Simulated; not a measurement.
**Bands, cutoff and cost in G0W0 for KNbO3 (Amm2)**

Aim: see how the G0W0 gap of KNbO3 (Amm2) on LDA moves with empty bands and screening cutoff, and what each rung costs.

Main program and level: unnamed code; G0W0 on LDA, plane waves, PAW.

### Step 1. The starting structure

It takes space group Amm2 (No. 38, orthorhombic). Conventional cell: a = 3.971 Å, b = 5.697 Å, c = 5.720 Å, α = 90.00°, β = 90.00°, γ = 90.00°. Nearest to K lie 12 O at 2.73 to 2.99 Å. Nearest to Nb lie 6 O at 1.88 to 2.16 Å. Nearest to O lie 2 Nb at 1.99 Å and 4 K at 2.73 to 2.99 Å. O has 2 Nb at 1.88 to 2.16 Å and 4 K at 2.78 to 2.89 Å nearest. Farther neighbours and most contacts between anions are not listed.

Geometry: measured cell, ions relaxed with LDA. The runs that relaxed it are not among those shown. The default PAW set here is soft_2. Its files were made with PBE.

### Step 2. 84 empty bands, screening to 69 eV

Now the one-shot GW correction: screening in the RPA, then the self-energy of the levels asked for.

Contents of input.yaml:

```yaml
crystal:
  lattice:
    - [3.971, 0.0, 0.0]
    - [0.0, 2.8485, 2.86]
    - [0.0, -2.8485, 2.86]
  atoms:
    - { symbol: K, position: [0.5, 0.5108966828, 0.5108966828] }
    - { symbol: Nb, position: [0.0, -0.0002492975, -0.0002492975] }
    - { symbol: O, position: [0.5, 0.0333973581, 0.0333973581] }
    - { symbol: O, position: [0.0, 0.5347895256, 0.0291657309] }
    - { symbol: O, position: [0.0, 0.0291657309, 0.5347895256] }
kpoints:
  mp_grid: { grid: [4, 4, 4] }
hamiltonian:
  xc: lda
scf:
  occupations: { method: fixed }
gw:
  n_empty_bands: 84
  ecut_chi: 69
  qp_bands: [v2, c2]
  qp_kpoints: band_edges
  screening: { model: contour_deformation }
```

Run with:

```bash
$ dft run input.yaml --threads 3 --pin off --max-ram 92160MiB --backend cuda --events-out ev --progress --plain --runs-dir out --devices 1 --max-vram 13GiB  # rebuilt from the run's record
```

Numbers of over 12 decimals in the logs are rounded to 6 here.

What it wrote:

```text
GPUs: using 1 of 1 available (devices: 1).
Engine: dft, x86_64-unknown-linux-gnu
Pseudopotentials: kind: paw
Pseudopotential: K, paw, valence charge 9, recommended cutoff 420 eV (normal), K.paw
Pseudopotential: Nb, paw, valence charge 13, recommended cutoff 420 eV (normal), Nb.paw
Pseudopotential: O, paw, valence charge 6, recommended cutoff 420 eV (normal), O.paw
Functional definition: SPW92
  exchange = slater_x
  correlation = pw_c
device memory: the entry about to start is reckoned to put 0.7 GiB on a device that reports 38.0 GiB free (of which the cap on the GPU budget leaves the run 13.0 GiB)
GPU FFT provider: cuFFT
GPU libraries: cuBLAS 13.8.2, cuFFT 12.4.0, cuSOLVER 12.3.4
Crystal: 5 atoms, lattice volume = 64.701 Å³
Basis set: ecut = 420 eV, 1277 PW (Γ)
Bands: 25, of which v1, the nominal top of the filled ones, is band 20 counted from 1 (19 counted from 0)
Symmetry: 4 space group operations
Space group: Amm2 (ITA 38), of the structure as read, at distance tolerance 4.0e-5 Å
k-points: 21 of 64 (time reversal used)
Non-local potential: K, projectors of the file, l = 0: 3, l = 1: 2, l = 2: 2
Non-local potential: Nb, projectors of the file, l = 0: 3, l = 1: 2, l = 2: 2, l = 3: 1
Non-local potential: O, projectors of the file, l = 0: 2, l = 1: 2, l = 2: 1
PAW form: soft (Blöchl's): semilocal exchange-correlation on the pseudo side does not see the compensation charge
PAW frozen core: K, regenerated for the run's functional, and the local potential with it (the file was generated under x = pbe(κ = 0.804, μ = 0.219515), c = pbe(β = 0.066725))
PAW frozen core: Nb, regenerated for the run's functional, and the local potential with it (the file was generated under x = pbe(κ = 0.804, μ = 0.219515), c = pbe(β = 0.066725))
PAW frozen core: O, regenerated for the run's functional, and the local potential with it (the file was generated under x = pbe(κ = 0.804, μ = 0.219515), c = pbe(β = 0.066725))
PAW one-centre angular grid: K, 110 points (default); XC on 64 Gauss nodes
PAW one-centre angular grid: Nb, 590 points (default); XC on 64 Gauss nodes
PAW one-centre angular grid: O, 110 points (default); XC on 64 Gauss nodes
Initial density: superposition of atomic densities (neutral atoms: chi_scale 0, normalization atom), corrected by the library's trained network
Initial wavefunctions: pseudopotential atomic-orbital guess
GPU buffer pool allocated for 19683 grid points (all kernels)
GPU transforms: local potential and band sums: pruned to the plane-wave sphere, on 27×27×27
Functional: x = slater, c = lda
SCF iter   1: F=—  HF=-7610.298980 eV  |F-HF|=—  |Δ(HF+E_count)|=         —  Δρ=1.90e-2  dr2=2.14e-1  ethr=1.77e-3  ⟨swp⟩=4.8  Hψ=2252  notcnv=0  defer=53
preconditioner: auto → Resta (q_TF=auto, 2.518 Å⁻¹)  ε∞=5.3  [insulator: Δε(μ)=1.719 eV  Ē_g=12.246 eV  n_scr=18 (ndim 8)  ℏωp=25.3 eV  f_vac=0.015  ε∞_Penn≈5.3]
SCF iter   2: F=—  HF=-7610.259059 eV  |F-HF|=—  |Δ(HF+E_count)|=   3.99e-2  Δρ=7.91e-3  dr2=3.11e-2  ethr=5.36e-4  ⟨swp⟩=2.0  Hψ=933  notcnv=0  defer=55
SCF iter   3: F=—  HF=-7610.252677 eV  |F-HF|=—  |Δ(HF+E_count)|=   6.38e-3  Δρ=2.95e-3  dr2=3.91e-3  ethr=7.77e-5  ⟨swp⟩=2.0  Hψ=772  notcnv=0  defer=61
SCF iter   4: F=—  HF=-7610.251495 eV  |F-HF|=—  |Δ(HF+E_count)|=   1.18e-3  Δρ=4.53e-4  dr2=1.16e-4  ethr=9.76e-6  ⟨swp⟩=2.5  Hψ=890  notcnv=0  defer=63
SCF iter   5: F=—  HF=-7610.251505 eV  |F-HF|=—  |Δ(HF+E_count)|=   1.00e-5  Δρ=3.99e-4  dr2=8.68e-5  ethr=2.91e-7  ⟨swp⟩=2.0  Hψ=797  notcnv=0  defer=25
SCF iter   6: F=—  HF=-7610.251490 eV  |F-HF|=—  |Δ(HF+E_count)|=   1.58e-5  Δρ=6.14e-5  dr2=2.73e-6  ethr=2.17e-7  ⟨swp⟩=2.0  Hψ=756  notcnv=0  defer=22
SCF iter   7: F=—  HF=-7610.251490 eV  |F-HF|=—  |Δ(HF+E_count)|=   3.66e-8  Δρ=2.04e-5  dr2=3.09e-7  ethr=6.84e-9  ⟨swp⟩=2.1  Hψ=692  notcnv=0  defer=22
SCF iter   8: F=-7610.251490 eV  HF=-7610.251490 eV  |F-HF|=1.24e-9  |Δ(HF+E_count)|=   1.42e-9  Δρ=3.79e-6  dr2=8.43e-9  ethr=2.50e-10  ⟨swp⟩=7.3  Hψ=1816  notcnv=0
SCF 1 converged in 8 iterations: F = -7610.251490 eV  dr2 = 8.43e-9
  greatest PAW one-centre occupation: 0.998 electrons in one spin orbital (limit 2), on the Nb atom at site 1 (counted from 0), in its partial waves of l = 0
device memory: the entry about to start is reckoned to put 0.7 GiB on a device that reports 37.9 GiB free (of which the cap on the GPU budget leaves the run 13.0 GiB)
NSCF: frozen V_eff on 21 k-points, pencils in batches of 32, up to order 100
the band table was solved once the SCF had ended and its energy, with any forces and stress, was formed, with the checks that follow a solve (2345 applications of the Hamiltonian). They found nothing against the state; the energy, forces and stress were not computed again (output.eigenvalues in the input reference)
device memory: the entry about to start is reckoned to put 2.1 GiB on a device that reports 38.0 GiB free (of which the cap on the GPU budget leaves the run 13.0 GiB)
NSCF: frozen V_eff on 21 k-points
G₀W₀ screening: q 1/21
[... further progress lines ...]
device memory: the entry about to start is reckoned to put 0.3 GiB on a device that reports 32.3 GiB free (of which the cap on the GPU budget leaves the run 13.0 GiB)
NSCF: frozen V_eff on 1 k-points
device memory: the entry about to start is reckoned to put 0.3 GiB on a device that reports 32.2 GiB free (of which the cap on the GPU budget leaves the run 13.0 GiB)
NSCF: frozen V_eff on 1 k-points
SCF converged after 8 iterations
Free energy (F): -7610.251490 eV
Harris-Foulkes:  -7610.251490 eV  (|F-HF|=1.24e-9)
Internal energy: -7610.251490 eV  (E = F + TS)
E sigma→0 (E₀):  -7610.251490 eV
Fermi energy:    7.869171 eV
--- Per-component energies (eV) ---
  E_band       = -236.763453
  E_kinetic    = 1170.589827
  E_local      = -2408.440180  (includes V_loc(G=0)·N_el)
  E_nonlocal   = 283.706215
  E_hartree    = 811.709590
  E_xc         = -525.600887
  E_vxc        = -656.708810  (∫ρ·V_xc dr)
  E_paw        = -4147.153278  (= ΣΔE_a)
  E_vpaw       = -249.337524  (= ΣTr[D̂ρ^β])
  E_aug_tail   = 0.007424  (compensation charges beyond the density's cutoff)
  E_ewald      = -2796.044160
  E_core_change = 0.973959  (= ΣΔE_core)
  E_smearing   = -0.000000  (= −TS)
  E_closure    = -0.000000  (closes the sum)
  Σ components = -7610.251490   (vs F -7610.251490, Δ=0.00e0)
--- Band table (eV; the first three rows and the last of 21) ---
  k-point 0: bands = [... 16 lower, 6.7235, 6.7293, 6.8913, 7.0212, 9.8340, 10.1812, 10.2696, 13.6689, ... 1 higher]
  k-point 1: bands = [... 16 lower, 6.3131, 6.5257, 6.6930, 6.9770, 10.0442, 11.1570, 11.1754, 13.6926, ... 1 higher]
  k-point 2: bands = [... 16 lower, 5.8703, 6.3029, 6.6689, 6.9486, 10.1088, 12.2096, 12.2590, 13.6788, ... 1 higher]
  k-point 20: bands = [... 16 lower, 4.0744, 7.7422, 7.8445, 7.8692, 13.1390, 13.2374, 13.3905, 16.4029, ... 1 higher]
--- G₀W₀: contour deformation, 6 samples at zero and on the imaginary axis and 2 off it, 64 q-points, 84 empty bands' worth ---
  eigenvalues of the whole cell's RPA ε∞ on this k-mesh (on a slab, of 1 + 4πα/V) = 5.0532, 5.3955, 5.6420; static W/v taken at q = 0 is 0.186474
  gw.qp_kpoints: band_edges: 12 of 21 stored k-points solved, in 1 pass; an edge of the gap read off the rows below is read off those points alone
    valence top: of the k-points left out ik 9 came nearest to being solved in a further pass, in band 20 (counted from 1, as in the quasiparticle table): it holds the edge there only if its correction is more favourable than any solved in that band by at least 0.536 eV; those differ by 0.058 eV
    conduction bottom: of the k-points left out ik 14 came nearest to being solved in a further pass, in band 21 (counted from 1, as in the quasiparticle table): it holds the edge there only if its correction is more favourable than any solved in that band by at least 0.524 eV; those differ by 0.160 eV
    ik  band        ε_KS         Σx   Σc(E_QP)       V_xc       Z   E_QP_lin       E_QP  E_QP is
     0    19      6.8913   -25.6497     4.7546   -20.8868  0.7275     6.8830     6.8830  root
     0    20      7.0212   -26.0817     4.8313   -21.2515  0.7298     7.0224     7.0224  root
     0    21      9.8340   -12.8755    -4.3496   -18.6697  0.7838    11.3086    11.2785  root
     0    22     10.1812   -13.6047    -4.1939   -19.2445  0.7787    11.6592    11.6271  root
     1    19      6.6930   -25.3041     4.4107   -20.8977  0.7335     6.6973     6.6973  root
     1    20      6.9770   -26.0221     4.8232   -21.1955  0.7304     6.9737     6.9737  root
     1    21     10.0442   -13.3329    -4.2967   -19.0806  0.7805    11.5270    11.4953  root
     1    22     11.1570   -14.2663    -4.4413   -20.2184  0.7631    12.7116    12.6677  root
     2    19      6.6689   -25.4492     4.4540   -21.0021  0.7341     6.6757     6.6757  root
     2    20      6.9486   -26.0979     4.8374   -21.2586  0.7311     6.9467     6.9467  root
     2    21     10.1088   -13.4195    -4.3521   -19.2313  0.7795    11.6015    11.5686  root
     2    22     12.2096   -15.0025    -4.9177   -21.4987  0.7417    13.8569    13.7881  root
     6    19      6.5567   -26.5472     4.8764   -21.6394  0.7375     6.5254     6.5254  root
     6    20      7.7072   -25.7682     4.8403   -20.9081  0.7286     7.6875     7.6875  root
     6    21     12.2012   -15.1020    -4.9080   -21.5975  0.7419    13.8587    13.7887  root
     6    22     12.2872   -15.0050    -5.0040   -21.5865  0.7397    13.9349    13.8646  root
     7    19      6.6907   -25.2210     4.5250   -20.6954  0.7317     6.6901     6.6901  root
     7    20      6.8008   -26.3048     4.8158   -21.4826  0.7323     6.7944     6.7944  root
     7    21     10.2789   -13.4900    -4.2186   -19.1767  0.7787    11.7800    11.7470  root
     7    22     10.9599   -14.1055    -4.4633   -20.0659  0.7674    12.4974    12.4571  root
    11    19      7.1566   -25.0872     4.8379   -20.1655  0.7244     7.0727     7.0729  root
    11    20      7.3791   -25.2892     4.8555   -20.3829  0.7244     7.3282     7.3283  root
    11    21     11.7707   -14.2058    -4.8724   -20.6199  0.7547    13.3663    13.3124  root
    11    22     12.5353   -14.4995    -5.2529   -21.3368  0.7393    14.1916    14.1198  root
[...]
19    19      7.1932   -25.0272     4.8303   -20.1251  0.7237     7.1213     7.1215  root
    19    20      7.3725   -25.2506     4.8507   -20.3527  0.7242     7.3252     7.3253  root
    19    21     11.7394   -14.1665    -4.7989   -20.5238  0.7587    13.3504    13.2979  root
    19    22     12.5469   -14.5787    -5.2899   -21.4401  0.7357    14.1905    14.1183  root
    20    19      7.8445   -25.9067     4.8710   -21.0438  0.7278     7.8526     7.8526  root
    20    20      7.8692   -25.9186     4.8661   -21.0599  0.7280     7.8765     7.8765  root
    20    21     13.1390   -14.6197    -5.7102   -21.9099  0.7220    14.8069    14.7190  root
    20    22     13.2374   -14.8420    -5.7015   -22.1625  0.7226    14.9499    14.8564  root
```

The job ended after 8.8 s (1 × NVIDIA H100 80GB HBM3 (shared by 6 runs) with 3 threads of AMD EPYC 7R13 (Zen 3), shared host; peak memory 1.1 GiB).

Reading the cycles: dr2 is the Hartree energy of the density residual (eV), the measure of convergence; HF is the Harris–Foulkes estimate of the energy, which meets the free energy F at convergence.

Numbers from this step:

| Property | Result |
| --- | --- |
| bands summed | 104 |
| RPA ε∞ on this mesh (eigenvalues) | 5.053, 5.395, 5.642 |
| plane waves in the screening matrix | 81 |
| q-points in the mesh | 64 |
| G0W0 gap on the mesh | 3.402 eV |
| k of the valence top | -0.5, -0.5, -0.5 |
| k of the conduction bottom | 0, 0, 0 |
| starting gap on the mesh | 1.965 eV |
| Z at the valence top | 0.7280 |
| Z at the conduction bottom | 0.7838 |
| least direct G0W0 gap on the computed points | 4.256 eV |

The gap on the mesh goes from 1.96 eV to 3.40 eV, a correction of +1.44 eV. Between the two edge states, bare exchange in place of the xc potential would open the gap by 10.65 eV, and correlation takes back 9.22 eV.

### Step 3. 238 empty bands, screening to 138 eV

Another rung: the empty bands reach about as high as the screening cutoff, so the two stay in balance.

input.yaml, as its differences from that of step 2:

```diff
@@ -18,4 +18,4 @@
 gw:
-  n_empty_bands: 84
-  ecut_chi: 69
+  n_empty_bands: 238
+  ecut_chi: 138
   qp_bands: [v2, c2]
```

What it wrote:

```text
GPUs: using 1 of 1 available (devices: 1).
[...]
GPU FFT provider: cuFFT
GPU libraries: cuBLAS 13.8.2, cuFFT 12.4.0, cuSOLVER 12.3.4
Crystal: 5 atoms, lattice volume = 64.701 Å³
Basis set: ecut = 420 eV, 1277 PW (Γ)
Bands: 25, of which v1, the nominal top of the filled ones, is band 20 counted from 1 (19 counted from 0)
Symmetry: 4 space group operations
[...]
k-points: 21 of 64 (time reversal used)
[...]
GPU buffer pool allocated for 19683 grid points (all kernels)
[...]
SCF iter   1: F=—  HF=-7610.298980 eV  |F-HF|=—  |Δ(HF+E_count)|=         —  Δρ=1.90e-2  dr2=2.14e-1  ethr=1.77e-3  ⟨swp⟩=4.8  Hψ=2252  notcnv=0  defer=53
[...]
SCF iter   8: F=-7610.251490 eV  HF=-7610.251490 eV  |F-HF|=1.24e-9  |Δ(HF+E_count)|=   1.42e-9  Δρ=3.79e-6  dr2=8.43e-9  ethr=2.50e-10  ⟨swp⟩=7.3  Hψ=1816  notcnv=0
SCF 1 converged in 8 iterations: F = -7610.251490 eV  dr2 = 8.43e-9
[...]
NSCF: frozen V_eff on 21 k-points, pencils in batches of 32, up to order 100
[...]
NSCF: frozen V_eff on 21 k-points
G₀W₀ screening: q 1/21
[... further progress lines ...]
[...]
SCF converged after 8 iterations
Free energy (F): -7610.251490 eV
[...]
Internal energy: -7610.251490 eV  (E = F + TS)
E sigma→0 (E₀):  -7610.251490 eV
Fermi energy:    7.869171 eV
[...]
--- Band table (eV; the first three rows and the last of 21) ---
  k-point 0: bands = [... 16 lower, 6.7235, 6.7293, 6.8913, 7.0212, 9.8340, 10.1812, 10.2696, 13.6689, ... 1 higher]
  k-point 1: bands = [... 16 lower, 6.3131, 6.5257, 6.6930, 6.9770, 10.0442, 11.1570, 11.1754, 13.6926, ... 1 higher]
  k-point 2: bands = [... 16 lower, 5.8703, 6.3029, 6.6689, 6.9486, 10.1088, 12.2096, 12.2590, 13.6788, ... 1 higher]
  k-point 20: bands = [... 16 lower, 4.0744, 7.7422, 7.8445, 7.8692, 13.1390, 13.2374, 13.3905, 16.4029, ... 1 higher]
[...]
0    19      6.8913   -25.6497     4.4282   -20.8868  0.7210     6.5543     6.5566  root
     0    20      7.0212   -26.0817     4.4922   -21.2515  0.7235     6.6810     6.6833  root
     0    21      9.8340   -12.8755    -4.6757   -18.6697  0.7790    10.9694    10.9524  root
     0    22     10.1812   -13.6047    -4.5305   -19.2445  0.7737    11.3080    11.2905  root
     1    19      6.6930   -25.3041     4.0711   -20.8977  0.7271     6.3554     6.3577  root
     1    20      6.9770   -26.0221     4.4841   -21.1955  0.7242     6.6322     6.6345  root
     1    21     10.0442   -13.3329    -4.6314   -19.0806  0.7755    11.1780    11.1604  root
     1    22     11.1570   -14.2663    -4.7973   -20.2184  0.7570    12.3359    12.3118  root
[...]
20    19      7.8445   -25.9067     4.5502   -21.0438  0.7199     7.5299     7.5317  root
    20    20      7.8692   -25.9186     4.5463   -21.0599  0.7200     7.5549     7.5567  root
    20    21     13.1390   -14.6197    -6.0876   -21.9099  0.7134    14.3896    14.3416  root
    20    22     13.2374   -14.8420    -6.0832   -22.1625  0.7140    14.5272    14.4746  root
```

Elapsed: 12 s, on 1 × NVIDIA H100 80GB HBM3 (shared by 6 runs) with 3 threads; peak memory 1.4 GiB; 18 s of CPU time.

Numbers from this step:

| Quantity | Value |
| --- | --- |
| bands summed | 258 |
| RPA ε∞ on this mesh (eigenvalues) | 4.995, 5.329, 5.580 |
| plane waves in the screening matrix | 251 |
| q-points in the mesh | 64 |
| G0W0 gap on the mesh | 3.396 eV |
| k of the valence top | -0.5, -0.5, -0.5 |
| k of the conduction bottom | 0, 0, 0 |
| starting gap on the mesh | 1.965 eV |
| Z at the valence top | 0.7200 |
| Z at the conduction bottom | 0.7790 |
| least direct G0W0 gap on the computed points | 4.269 eV |

Against the run with 4×4×4 mesh, 84 empty bands, screening to 69 eV, the gap moves by −0.006 eV.

### Step 4. 512 empty bands, screening to 230 eV

input.yaml, as its differences from that of step 3:

```diff
@@ -18,4 +18,4 @@
 gw:
-  n_empty_bands: 238
-  ecut_chi: 138
+  n_empty_bands: 512
+  ecut_chi: 230.0
   qp_bands: [v2, c2]
```

What it wrote:

```text
GPUs: using 1 of 1 available (devices: 1).
[...]
GPU FFT provider: cuFFT
GPU libraries: cuBLAS 13.8.2, cuFFT 12.4.0, cuSOLVER 12.3.4
Crystal: 5 atoms, lattice volume = 64.701 Å³
Basis set: ecut = 420 eV, 1277 PW (Γ)
Bands: 25, of which v1, the nominal top of the filled ones, is band 20 counted from 1 (19 counted from 0)
Symmetry: 4 space group operations
[...]
k-points: 21 of 64 (time reversal used)
[...]
1    22     11.1570   -14.2663    -4.9719   -20.2184  0.7546    12.1539    12.1370  root
[...]
20    19      7.8445   -25.9067     4.3270   -21.0438  0.7155     7.3029     7.3085  root
    20    20      7.8692   -25.9186     4.3224   -21.0599  0.7155     7.3273     7.3329  root
    20    21     13.1390   -14.6197    -6.2682   -21.9099  0.7107    14.1956    14.1610  root
    20    22     13.2374   -14.8420    -6.2666   -22.1625  0.7115    14.3282    14.2913  root
[key lines of the parts left out:]
SCF converged after 8 iterations
Free energy (F): -7610.251490 eV
Fermi energy:    7.869171 eV
```

Elapsed: 39 s, on 1 × NVIDIA H100 80GB HBM3 (shared by 6 runs) with 3 threads; peak memory 2.2 GiB; 58 s of CPU time.

Numbers from this step:

- bands summed: 532
- RPA ε∞ on this mesh (eigenvalues): 4.982, 5.313, 5.566
- plane waves in the screening matrix: 489
- G0W0 gap on the mesh: 3.472 eV
- k of the valence top: -0.5, -0.5, -0.5
- k of the conduction bottom: 0, 0, 0
- starting gap on the mesh: 1.965 eV
- least direct G0W0 gap on the computed points: 4.350 eV

Against the run with 4×4×4 mesh, 238 empty bands, screening to 138 eV, the gap moves by +0.08 eV.

(Continued in part 2 of 2.)

[Paths, hosts, dates, memory and timing lines, banners, echoed tables and standing remarks are left out of the program output.]

[Logs are printed without paths, hosts, clocks, repeated set-up lines and the standing remarks that a program may print on its own settings, such as how far it seeks lower states.]

[Runs of the session that timed out or met a known fault of the program may be left out.]

[Cells called generated may have been cut or substituted from an entry of the Crystallography Open Database or the Materials Project.]

[Hosts, paths, dates, database ids (printed as entryN), source tags and the programs' standing remarks are cut or masked in the printed files.]
